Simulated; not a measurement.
## SiC (Moissanite, P6_3mc): gap on mesh against volume, fitted and tested on a withheld row

System: SiC (Moissanite, P6_3mc), 2 C and 2 Si in the cell. From the study “SiC (Moissanite, P6_3mc): zone-centre modes under pressure”.

Method: DFT LDA, scalar-relativistic, plane waves, PAW; PAW set soft_1. Settings shared by all rows: cutoff 420 eV. The PAW files were made for PBE; the program adapts parts of them to the functional of the run, but their partial waves stay those of PBE, an approximation that was not tested in this session. Only the zone centre was solved, so an instability at another wavevector cannot show here.

Each row is one cell with its response, relaxed at fixed volume as far as symmetry leaves anything free; energies are extrapolated to zero smearing, and E0 is that at rest; the axis is the Cartesian z axis of the cell; shape and atoms are relaxed in each cell where symmetry leaves them free.

The table, with one value held back:

| volume (Å³/atom) | gap on mesh (eV) |
| --- | --- |
| 9.1305 | 1.9398 |
| 9.3334 | 1.9805 |
| 9.5363 | 2.0198 |
| 9.7392 | 2.0580 |
| 9.9421 | ? |
| 10.044 | 2.1134 |
| 10.145 | 2.1316 |
| 10.348 | 2.1657 |
| 10.551 | 2.1995 |
| 10.754 | 2.2322 |

What gap on mesh should the row at volume = 9.9421 Å³/atom hold? Fit a suitable law to the other rows.

**Law.** While the same band edges bound the gap, it moves smoothly with the deformation; a parabola in u = ln(V/10.044) holds the slope and its change. In symbols, E_g = c0 + c1 u + c2 u², with gap on mesh in eV.

**Fit.** Least squares on 9 rows gives c0 = 2.11338, c1 = 1.77436 and c2 = -0.496843.

| volume (Å³/atom) | u | computed | fit | computed − fit |
| --- | --- | --- | --- | --- |
| 9.1305 | -0.095355 | 1.9398 | 1.93967 | 0.00013 |
| 9.3334 | -0.073376 | 1.9805 | 1.98051 | -0.00001 |
| 9.5363 | -0.05187 | 2.0198 | 2.02001 | -0.00021 |
| 9.7392 | -0.030816 | 2.0580 | 2.05823 | -0.00023 |
| 10.044 | 0 | 2.1134 | 2.11338 | 0.00002 |
| 10.145 | 0.010006 | 2.1316 | 2.13108 | 0.00052 |
| 10.348 | 0.029818 | 2.1657 | 2.16585 | -0.00015 |
| 10.551 | 0.049245 | 2.1995 | 2.19955 | -0.00005 |
| 10.754 | 0.068302 | 2.2322 | 2.23226 | -0.00006 |

The slope at u = 0 is 1.77 eV per unit of ln V, the volume deformation potential of the gap.

**Prediction.** At volume = 9.9421 Å³/atom, u = -0.010197, so the law predicts 2.09523 eV. The computed value is 2.0953 eV, within one unit of its last digit of the prediction. The row lies between fitted rows, so this is an interpolation. The miss is of the size of the rounding of the printed values.

Wall times in the study that this comes from, which may hold more runs than are used here (LDA, SiC, 4 atoms, cutoff 420 eV), all on 4 threads of Intel Xeon 6975P-C (Granite Rapids), shared host:

| run | k-mesh | runs | wall time |
| --- | --- | --- | --- |
| cell relaxation | 9×9×4 | 1 | 1.9 s |
| cell relaxation | 12×12×6 | 11 | 1.7 to 3.2 s each |
| DFPT phonons and Raman tensors | 12×12×6 | 1 | 60 s |
| DFPT phonons | 12×12×6 | 9 | 14 to 17 s each |

[Hosts, paths, dates, database ids (printed as entryN), source tags and the programs' standing remarks are cut or masked in the printed files.]
